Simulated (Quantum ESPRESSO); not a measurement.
# Be2C (Fm-3m): phonons against volume, part 5 of 10

Wanted: mode Grüneisen parameters of Be2C and a free-energy fit over volumes.

Measurements to reproduce:
- heat capacity C_P per formula unit 43.3 J/mol/K near room temperature (given in “High-Throughput Prediction of Finite-Temperature Properties using the Quasi-Harmonic Approximation”, 2016, arXiv:1603.06924)

Quantum ESPRESSO 7.5; DFT LDA, scalar-relativistic, plane waves, GBRV ultrasoft pseudopotentials.

So far. Step 4 (Self-consistent run): On a basis chosen for the relaxed cell the pressure is -0.056 GPa, small enough for phonons. Step 5 (Born charges and dielectric tensor): The Born charges sum to zero within 0.030 e; the rest is removed before use. Acoustic frequencies in this log differ from zero by the error of the sum rule, which ph.x does not impose.

The database entry behind the starting cell differs from later determinations by our own check (0.1 to 0.3 % short, probably kX units), so it need not match the best structure at ambient conditions.

## (6) A displaced supercell

One atom (for the harmonic constants) or a pair of atoms (for the cubic ones) is moved by a few hundredths of an ångström; the forces on all atoms give a column of force constants. The threshold is tight because the forces are small.

System of this step: Be2C. The cell holds 81 atoms: 54 Be and 27 C. Its edges and angles: a = 9.057 Å, b = 9.057 Å, c = 9.057 Å, α = 60.0°, β = 60.0°, γ = 60.0°. It derives from Be2C, repeated 3×3×3.

Input file disp-00002.in:

```
&CONTROL
  calculation = 'scf'
  prefix      = 'x'
  outdir      = './tmp'
  pseudo_dir  = './pseudo'
  tprnfor     = .true.
  disk_io     = 'none'
/
&SYSTEM
  ibrav       = 0
  nat         = 81
  ntyp        = 2
  ecutwfc     = 45.0
  ecutrho     = 270.0
  occupations = 'fixed'
  nbnd        = 164
/
&ELECTRONS
  conv_thr         = 1.0d-11
  mixing_beta      = 0.7
  electron_maxstep = 100
/
ATOMIC_SPECIES
 Be      9.0122  Be.upf
 C      12.0110  C.upf
CELL_PARAMETERS angstrom
     0.000000000    6.404223309    6.404223309
     6.404223309    0.000000000    6.404223309
     6.404223309    6.404223309    0.000000000
ATOMIC_POSITIONS crystal
 Be     0.083333333   0.083333333   0.083333333
 Be     0.416666667   0.083333333   0.083333333
 Be     0.750000000   0.083333333   0.083333333
 Be     0.083333333   0.416666667   0.083333333
 Be     0.416666667   0.416666667   0.083333333
 Be     0.750000000   0.416666667   0.083333333
 Be     0.083333333   0.750000000   0.083333333
 Be     0.416666667   0.750000000   0.083333333
 Be     0.750000000   0.750000000   0.083333333
 Be     0.083333333   0.083333333   0.416666667
 Be     0.416666667   0.083333333   0.416666667
 Be     0.750000000   0.083333333   0.416666667
 Be     0.083333333   0.416666667   0.416666667
 Be     0.416666667   0.416666667   0.416666667
 Be     0.750000000   0.416666667   0.416666667
 Be     0.083333333   0.750000000   0.416666667
 Be     0.416666667   0.750000000   0.416666667
 Be     0.750000000   0.750000000   0.416666667
 Be     0.083333333   0.083333333   0.750000000
 Be     0.416666667   0.083333333   0.750000000
 Be     0.750000000   0.083333333   0.750000000
 Be     0.083333333   0.416666667   0.750000000
 Be     0.416666667   0.416666667   0.750000000
 Be     0.750000000   0.416666667   0.750000000
 Be     0.083333333   0.750000000   0.750000000
 Be     0.416666667   0.750000000   0.750000000
 Be     0.750000000   0.750000000   0.750000000
 Be     0.250000000   0.250000000   0.250000000
 Be     0.583333333   0.250000000   0.250000000
 Be     0.916666667   0.250000000   0.250000000
 Be     0.250000000   0.583333333   0.250000000
 Be     0.583333333   0.583333333   0.250000000
 Be     0.916666667   0.583333333   0.250000000
 Be     0.250000000   0.916666667   0.250000000
 Be     0.583333333   0.916666667   0.250000000
 Be     0.916666667   0.916666667   0.250000000
 Be     0.250000000   0.250000000   0.583333333
 Be     0.583333333   0.250000000   0.583333333
 Be     0.916666667   0.250000000   0.583333333
 Be     0.250000000   0.583333333   0.583333333
 Be     0.583333333   0.583333333   0.583333333
 Be     0.916666667   0.583333333   0.583333333
 Be     0.250000000   0.916666667   0.583333333
 Be     0.583333333   0.916666667   0.583333333
 Be     0.916666667   0.916666667   0.583333333
 Be     0.250000000   0.250000000   0.916666667
 Be     0.583333333   0.250000000   0.916666667
 Be     0.916666667   0.250000000   0.916666667
 Be     0.250000000   0.583333333   0.916666667
 Be     0.583333333   0.583333333   0.916666667
 Be     0.916666667   0.583333333   0.916666667
 Be     0.250000000   0.916666667   0.916666667
 Be     0.583333333   0.916666667   0.916666667
 Be     0.916666667   0.916666667   0.916666667
 C      0.002208251   0.000000000   0.000000000
 C      0.333333333   0.000000000   0.000000000
 C      0.666666667   0.000000000   0.000000000
 C      0.000000000   0.333333333   0.000000000
 C      0.333333333   0.333333333   0.000000000
 C      0.666666667   0.333333333   0.000000000
 C      0.000000000   0.666666667   0.000000000
 C      0.333333333   0.666666667   0.000000000
 C      0.666666667   0.666666667   0.000000000
 C      0.000000000   0.000000000   0.333333333
 C      0.333333333   0.000000000   0.333333333
 C      0.666666667   0.000000000   0.333333333
 C      0.000000000   0.333333333   0.333333333
 C      0.333333333   0.333333333   0.333333333
 C      0.666666667   0.333333333   0.333333333
 C      0.000000000   0.666666667   0.333333333
 C      0.333333333   0.666666667   0.333333333
 C      0.666666667   0.666666667   0.333333333
 C      0.000000000   0.000000000   0.666666667
 C      0.333333333   0.000000000   0.666666667
 C      0.666666667   0.000000000   0.666666667
 C      0.000000000   0.333333333   0.666666667
 C      0.333333333   0.333333333   0.666666667
 C      0.666666667   0.333333333   0.666666667
 C      0.000000000   0.666666667   0.666666667
 C      0.333333333   0.666666667   0.666666667
 C      0.666666667   0.666666667   0.666666667
K_POINTS automatic
 3 3 3 0 0 0
```

On the command line:

```console
$ OMP_NUM_THREADS=1 mpirun -n 4 pw.x -nk 4 -in disp-00002.in > disp-00002.out
```

The program printed:

```text
[banner, memory and clock lines left out]
Program PWSCF v.7.5

     Message from routine setup:
     using ibrav=0 with symmetry is DISCOURAGED, use correct ibrav instead

     G-vector sticks info

     bravais-lattice index     =            0
     lattice parameter (alat)  =      17.1151  a.u.
     unit-cell volume          =    3545.0797 (a.u.)^3
     number of atoms/cell      =           81
     number of atomic types    =            2
     number of electrons       =       324.00
     number of Kohn-Sham states=          164
     kinetic-energy cutoff     =      45.0000  Ry
     charge density cutoff     =     270.0000  Ry
     scf convergence threshold =      1.0E-11
     mixing beta               =       0.7000
     number of iterations used =            8  plain     mixing
     Exchange-correlation= SLA  PZ   NOGX NOGC
                           (   1   1   0   0   0   0   0)

     celldm(1)=  17.115135  celldm(2)=   0.000000  celldm(3)=   0.000000
     celldm(4)=   0.000000  celldm(5)=   0.000000  celldm(6)=   0.000000

     crystal axes: (cart. coord. in units of alat)
               a(1) = (   0.000000   0.707107   0.707107 )
               a(2) = (   0.707107   0.000000   0.707107 )
               a(3) = (   0.707107   0.707107   0.000000 )

     reciprocal axes: (cart. coord. in units 2 pi/alat)
               b(1) = ( -0.707107  0.707107  0.707107 )
               b(2) = (  0.707107 -0.707107  0.707107 )
               b(3) = (  0.707107  0.707107 -0.707107 )

     PseudoPot. # 1 for Be read from file:
     ./pseudo/Be.upf
     Pseudo is Ultrasoft, Zval =  4.0
     Using radial grid of  769 points,  6 beta functions with:
                l(1) =   0
                l(2) =   0
                l(3) =   0
                l(4) =   1
                l(5) =   1
                l(6) =   2
     Q(r) pseudized with 10 coefficients,  rinner =    1.000   1.000   1.000
                                                       1.000   1.000

     PseudoPot. # 2 for C  read from file:
     ./pseudo/C.upf
     Pseudo is Ultrasoft + core correction, Zval =  4.0
     Using radial grid of  721 points,  4 beta functions with:
                l(1) =   0
                l(2) =   0
                l(3) =   1
                l(4) =   1
     Q(r) pseudized with  8 coefficients,  rinner =    1.100   1.100   1.100

     atomic species   valence    mass     pseudopotential
     Be                4.00     9.01220     Be( 1.00)
     C                 4.00    12.01100     C ( 1.00)

      4 Sym. Ops. (no inversion) found

   Cartesian axes

     site n.     atom                  positions (alat units)
         1        Be     tau(   1) = (   0.1178511   0.1178511   0.1178511  )
         2        Be     tau(   2) = (   0.1178511   0.3535534   0.3535534  )
         3        Be     tau(   3) = (   0.1178511   0.5892557   0.5892557  )
         4        Be     tau(   4) = (   0.3535534   0.1178511   0.3535534  )
         5        Be     tau(   5) = (   0.3535534   0.3535534   0.5892557  )
         6        Be     tau(   6) = (   0.3535534   0.5892557   0.8249579  )
         7        Be     tau(   7) = (   0.5892557   0.1178511   0.5892557  )
         8        Be     tau(   8) = (   0.5892557   0.3535534   0.8249579  )
         9        Be     tau(   9) = (   0.5892557   0.5892557   1.0606602  )
        10        Be     tau(  10) = (   0.3535534   0.3535534   0.1178511  )
        11        Be     tau(  11) = (   0.3535534   0.5892557   0.3535534  )
        12        Be     tau(  12) = (   0.3535534   0.8249579   0.5892557  )
        13        Be     tau(  13) = (   0.5892557   0.3535534   0.3535534  )
        14        Be     tau(  14) = (   0.5892557   0.5892557   0.5892557  )
        15        Be     tau(  15) = (   0.5892557   0.8249579   0.8249579  )
        16        Be     tau(  16) = (   0.8249579   0.3535534   0.5892557  )
[...]
47        Be     tau(  47) = (   0.8249579   1.0606602   0.5892557  )
        48        Be     tau(  48) = (   0.8249579   1.2963624   0.8249579  )
        49        Be     tau(  49) = (   1.0606602   0.8249579   0.5892557  )
        50        Be     tau(  50) = (   1.0606602   1.0606602   0.8249579  )
        51        Be     tau(  51) = (   1.0606602   1.2963624   1.0606602  )
        52        Be     tau(  52) = (   1.2963624   0.8249579   0.8249579  )
        53        Be     tau(  53) = (   1.2963624   1.0606602   1.0606602  )
        54        Be     tau(  54) = (   1.2963624   1.2963624   1.2963624  )
        55        C      tau(  55) = (   0.0000000   0.0015615   0.0015615  )
        56        C      tau(  56) = (   0.0000000   0.2357023   0.2357023  )
        57        C      tau(  57) = (   0.0000000   0.4714045   0.4714045  )
        58        C      tau(  58) = (   0.2357023   0.0000000   0.2357023  )
        59        C      tau(  59) = (   0.2357023   0.2357023   0.4714045  )
        60        C      tau(  60) = (   0.2357023   0.4714045   0.7071068  )
        61        C      tau(  61) = (   0.4714045   0.0000000   0.4714045  )
        62        C      tau(  62) = (   0.4714045   0.2357023   0.7071068  )
        63        C      tau(  63) = (   0.4714045   0.4714045   0.9428090  )
        64        C      tau(  64) = (   0.2357023   0.2357023   0.0000000  )
        65        C      tau(  65) = (   0.2357023   0.4714045   0.2357023  )
        66        C      tau(  66) = (   0.2357023   0.7071068   0.4714045  )
        67        C      tau(  67) = (   0.4714045   0.2357023   0.2357023  )
        68        C      tau(  68) = (   0.4714045   0.4714045   0.4714045  )
        69        C      tau(  69) = (   0.4714045   0.7071068   0.7071068  )
        70        C      tau(  70) = (   0.7071068   0.2357023   0.4714045  )
[...]
74        C      tau(  74) = (   0.4714045   0.7071068   0.2357023  )
        75        C      tau(  75) = (   0.4714045   0.9428090   0.4714045  )
        76        C      tau(  76) = (   0.7071068   0.4714045   0.2357023  )
        77        C      tau(  77) = (   0.7071068   0.7071068   0.4714045  )
        78        C      tau(  78) = (   0.7071068   0.9428090   0.7071068  )
        79        C      tau(  79) = (   0.9428090   0.4714045   0.4714045  )
        80        C      tau(  80) = (   0.9428090   0.7071068   0.7071068  )
        81        C      tau(  81) = (   0.9428090   0.9428090   0.9428090  )

     number of k points=     8
                       cart. coord. in units 2pi/alat
        k(    1) = (   0.0000000   0.0000000   0.0000000), wk =   0.0740741
        k(    2) = (   0.2357023   0.2357023  -0.2357023), wk =   0.2962963
[...]
Davidson diagonalization with overlap
     ethr =  1.21E-08,  avg # of iterations =  5.6

     total energy              =   -1824.74425117 Ry
     estimated scf accuracy    <       0.00024483 Ry

     iteration #  9     ecut=    45.00 Ry     beta= 0.70
     Davidson diagonalization with overlap
     ethr =  1.21E-08,  avg # of iterations =  3.0

     total energy              =   -1824.74425142 Ry
     estimated scf accuracy    <       0.00003764 Ry

     iteration # 10     ecut=    45.00 Ry     beta= 0.70
     Davidson diagonalization with overlap
     ethr =  1.16E-08,  avg # of iterations =  2.4

     total energy              =   -1824.74426147 Ry
     estimated scf accuracy    <       0.00000115 Ry

     iteration # 11     ecut=    45.00 Ry     beta= 0.70
     Davidson diagonalization with overlap
     ethr =  3.54E-10,  avg # of iterations =  3.2

     total energy              =   -1824.74426184 Ry
     estimated scf accuracy    <       0.00000005 Ry

     iteration # 12     ecut=    45.00 Ry     beta= 0.70
     Davidson diagonalization with overlap
     ethr =  1.59E-11,  avg # of iterations =  5.0

     total energy              =   -1824.74426180 Ry
     estimated scf accuracy    <       0.00000028 Ry

     iteration # 13     ecut=    45.00 Ry     beta= 0.70
     Davidson diagonalization with overlap
     ethr =  1.59E-11,  avg # of iterations =  2.5

     total energy              =   -1824.74426179 Ry
     estimated scf accuracy    <       0.00000006 Ry

     iteration # 14     ecut=    45.00 Ry     beta= 0.70
     Davidson diagonalization with overlap
     ethr =  1.59E-11,  avg # of iterations =  2.0

     total energy              =   -1824.74426179 Ry
     estimated scf accuracy    <          2.7E-09 Ry

     iteration # 15     ecut=    45.00 Ry     beta= 0.70
     Davidson diagonalization with overlap
     ethr =  8.44E-13,  avg # of iterations =  4.5

     total energy              =   -1824.74426180 Ry
     estimated scf accuracy    <          1.8E-09 Ry

     iteration # 16     ecut=    45.00 Ry     beta= 0.70
     Davidson diagonalization with overlap
     ethr =  5.53E-13,  avg # of iterations =  2.0

     total energy              =   -1824.74426180 Ry
     estimated scf accuracy    <          5.5E-10 Ry

     iteration # 17     ecut=    45.00 Ry     beta= 0.70
     Davidson diagonalization with overlap
     ethr =  1.68E-13,  avg # of iterations =  2.4

     total energy              =   -1824.74426180 Ry
     estimated scf accuracy    <          2.5E-11 Ry

     iteration # 18     ecut=    45.00 Ry     beta= 0.70
     Davidson diagonalization with overlap
     ethr =  1.00E-13,  avg # of iterations =  1.0

     End of self-consistent calculation

          k = 0.0000 0.0000 0.0000 ( 18149 PWs)   bands (ev):

   -87.4077 -87.3997 -87.3913 -87.3831 -87.3819 -87.3813 -87.3810 -87.3810
   -87.3809 -87.3808 -87.3807 -87.3798 -87.3797 -87.3789 -87.3767 -87.3759
   -87.3744 -87.3714 -87.3710 -87.3703 -87.3701 -87.3695 -87.3694 -87.3692
   -87.3689 -87.3687 -87.3687 -87.3686 -87.3686 -87.3684 -87.3681 -87.3679
   -87.3678 -87.3672 -87.3669 -87.3663 -87.3659 -87.3631 -87.3616 -87.3608
   -87.3587 -87.3579 -87.3578 -87.3569 -87.3568 -87.3567 -87.3567 -87.3566
   -87.3563 -87.3556 -87.3545 -87.3469 -87.3372 -87.3294  -4.8182  -3.1022
    -3.1004  -3.0980  -3.0980  -3.0980  -3.0980  -3.0956  -3.0938  -2.5940
    -2.5911  -2.5901  -2.5901  -2.5891  -2.5862  -1.1263  -1.1248  -1.1235
    -1.1231  -1.1217  -1.1206  -1.1206  -1.1196  -1.1182  -1.1177  -1.1164
    -1.1146   2.8239   2.8250   2.8267   2.8275   2.8279   2.8281   2.8281
     2.8283   2.8286   2.8295   2.8311   2.8321   3.5544   3.5579   3.5606
     3.5606   3.5606   3.5606   3.5632   3.5667   4.3392   4.3399   4.3408
     4.3409   4.3414   4.3421   4.3421   4.3429   4.3435   4.3435   4.3443
     4.3450   5.6058   5.6086   5.6094   5.6094   5.6104   5.6132   6.1710
     6.1712   6.1735   6.1742   6.1751   6.1752   6.1752   6.1752   6.1762
[...]
10.3365  10.3365  12.8664  12.8676

          k = 0.2357 0.2357-0.2357 ( 18078 PWs)   bands (ev):

[...]
9.9510   9.9510  12.7918  12.7929

          k = 0.4714 0.0000-0.0000 ( 18058 PWs)   bands (ev):

[...]
9.3943   9.5260  11.6849  14.1687

          k =-0.0000-0.4714 0.4714 ( 18042 PWs)   bands (ev):

[...]
9.2693  10.0239  12.2650  13.1488

          k = 0.2357 0.2357 0.2357 ( 18078 PWs)   bands (ev):

[...]
9.9510   9.9510  12.7913  12.7919

          k =-0.0000 0.4714 0.0000 ( 18058 PWs)   bands (ev):

[...]
9.3934   9.5260  11.6849  14.1693

          k =-0.4714-0.0000-0.4714 ( 18042 PWs)   bands (ev):

[...]
9.2698  10.0239  12.2651  13.1487

          k = 0.0000 0.4714 0.4714 ( 18042 PWs)   bands (ev):

[...]
3.8080   3.8082   3.8733   3.8733   3.8733   3.8736   4.2588   4.5551
     4.5551   4.7336   4.9043   4.9044   4.9359   4.9359   5.2051   5.2051
     5.3731   5.3731   5.3731   5.3733   5.5738   5.8478   5.8479   5.9435
     5.9547   5.9547   5.9548   5.9551   6.4008   6.4020   6.4022   6.4024
     6.4227   6.4230   6.4230   6.4242   6.6211   6.6212   6.7291   6.7291
     6.9571   6.9578   6.9693   6.9697   7.2465   7.2466   7.2466   7.2467
     7.5091   7.5092   7.5710   7.9749   7.9749   7.9750   7.9750   8.0480
     8.0482   8.3704   8.3789   8.3789   8.6359   8.7669   8.7670   9.2692
     9.2693  10.0240  12.2651  13.1494

     highest occupied, lowest unoccupied level (ev):    10.3365   11.6849

!    total energy              =   -1824.74426180 Ry
     estimated scf accuracy    <          6.5E-12 Ry

     The total energy is the sum of the following terms:
     one-electron contribution =    -711.22304678 Ry
     hartree contribution      =     276.31485541 Ry
     xc contribution           =    -364.91260334 Ry
     ewald contribution        =   -1024.92346709 Ry

     convergence has been achieved in  18 iterations

     Forces acting on atoms (cartesian axes, Ry/au):

     atom    1 type  1   force =     0.00041929    0.00127672    0.00127672
     atom    2 type  1   force =    -0.00000144   -0.00026508   -0.00026508
     atom    3 type  1   force =    -0.00024068    0.00110206    0.00110206
     atom    4 type  1   force =    -0.00012018   -0.00002024   -0.00014467
     atom    5 type  1   force =     0.00011969   -0.00014560   -0.00002301
     atom    6 type  1   force =     0.00000077    0.00016463    0.00016514
     atom    7 type  1   force =     0.00001020    0.00085452    0.00086714
     atom    8 type  1   force =     0.00012005   -0.00025891    0.00004722
     atom    9 type  1   force =    -0.00011846    0.00004410   -0.00025760
     atom   10 type  1   force =    -0.00012018   -0.00014467   -0.00002024
     atom   11 type  1   force =     0.00011969   -0.00002301   -0.00014560
     atom   12 type  1   force =     0.00000077    0.00016514    0.00016463
     atom   13 type  1   force =    -0.00000032   -0.00002523   -0.00002523
     atom   14 type  1   force =     0.00005735    0.00000079    0.00000079
     atom   15 type  1   force =    -0.00005669    0.00000050    0.00000050
     atom   16 type  1   force =     0.00005245   -0.00008121    0.00011254
[...]
atom   74 type  2   force =    -0.00079576   -0.00022281    0.00063315
     atom   75 type  2   force =    -0.00000066    0.00008923    0.00008986
     atom   76 type  2   force =    -0.00000000   -0.00015879   -0.00016126
     atom   77 type  2   force =     0.00000000   -0.00002629    0.00011279
     atom   78 type  2   force =    -0.00000000    0.00011299   -0.00002510
     atom   79 type  2   force =     0.00006553    0.00002413    0.00002413
     atom   80 type  2   force =     0.00000046   -0.00002570   -0.00002570
     atom   81 type  2   force =    -0.00006529    0.00002414    0.00002414

     Total force =     0.017244     Total SCF correction =     0.000001
     Message from routine punch:
     Nothing written, as per user request (disk_io='none')
```

The job ended after 11 min (4 MPI ranks of Arm Neoverse V2, shared host).

This step gave:

| Property | Result |
| --- | --- |
| gap on the k-mesh | 1.348 eV |

Force (size) by element, in eV/Å:

```
element  atoms   mean  spread (r.m.s.)  least  largest
     Be     54  0.009            0.012  0.000    0.048
      C     27  0.029            0.077  0.001    0.415
```

The atoms with the largest values:

```
atom          x, y, z (Å)           force (eV/Å)
 C55     0.00, 0.01, 0.01  0.000, -0.294, -0.294
 C56     0.00, 2.13, 2.13    0.000, 0.037, 0.037
 C57     0.00, 4.27, 4.27    0.000, 0.036, 0.036
 Be1     1.07, 1.07, 1.07    0.011, 0.033, 0.033
Be52    11.74, 7.47, 7.47   -0.011, 0.033, 0.033
 Be3     1.07, 5.34, 5.34   -0.006, 0.028, 0.028
Be54  11.74, 11.74, 11.74    0.006, 0.028, 0.028
 Be7     5.34, 1.07, 5.34    0.000, 0.022, 0.022
```

(Continued in part 6 of 10.)

[Logs are printed without paths, hosts, clocks, repeated set-up lines and the standing remarks that a program may print on its own settings, such as how far it seeks lower states.]

[Hosts, paths, dates, database ids (printed as entryN), source tags and the programs' standing remarks are cut or masked in the printed files.]

[A step with changed settings may run another functional than the one named; its input shows which.]

[Of the runs on displaced cells, only some may be shown.]
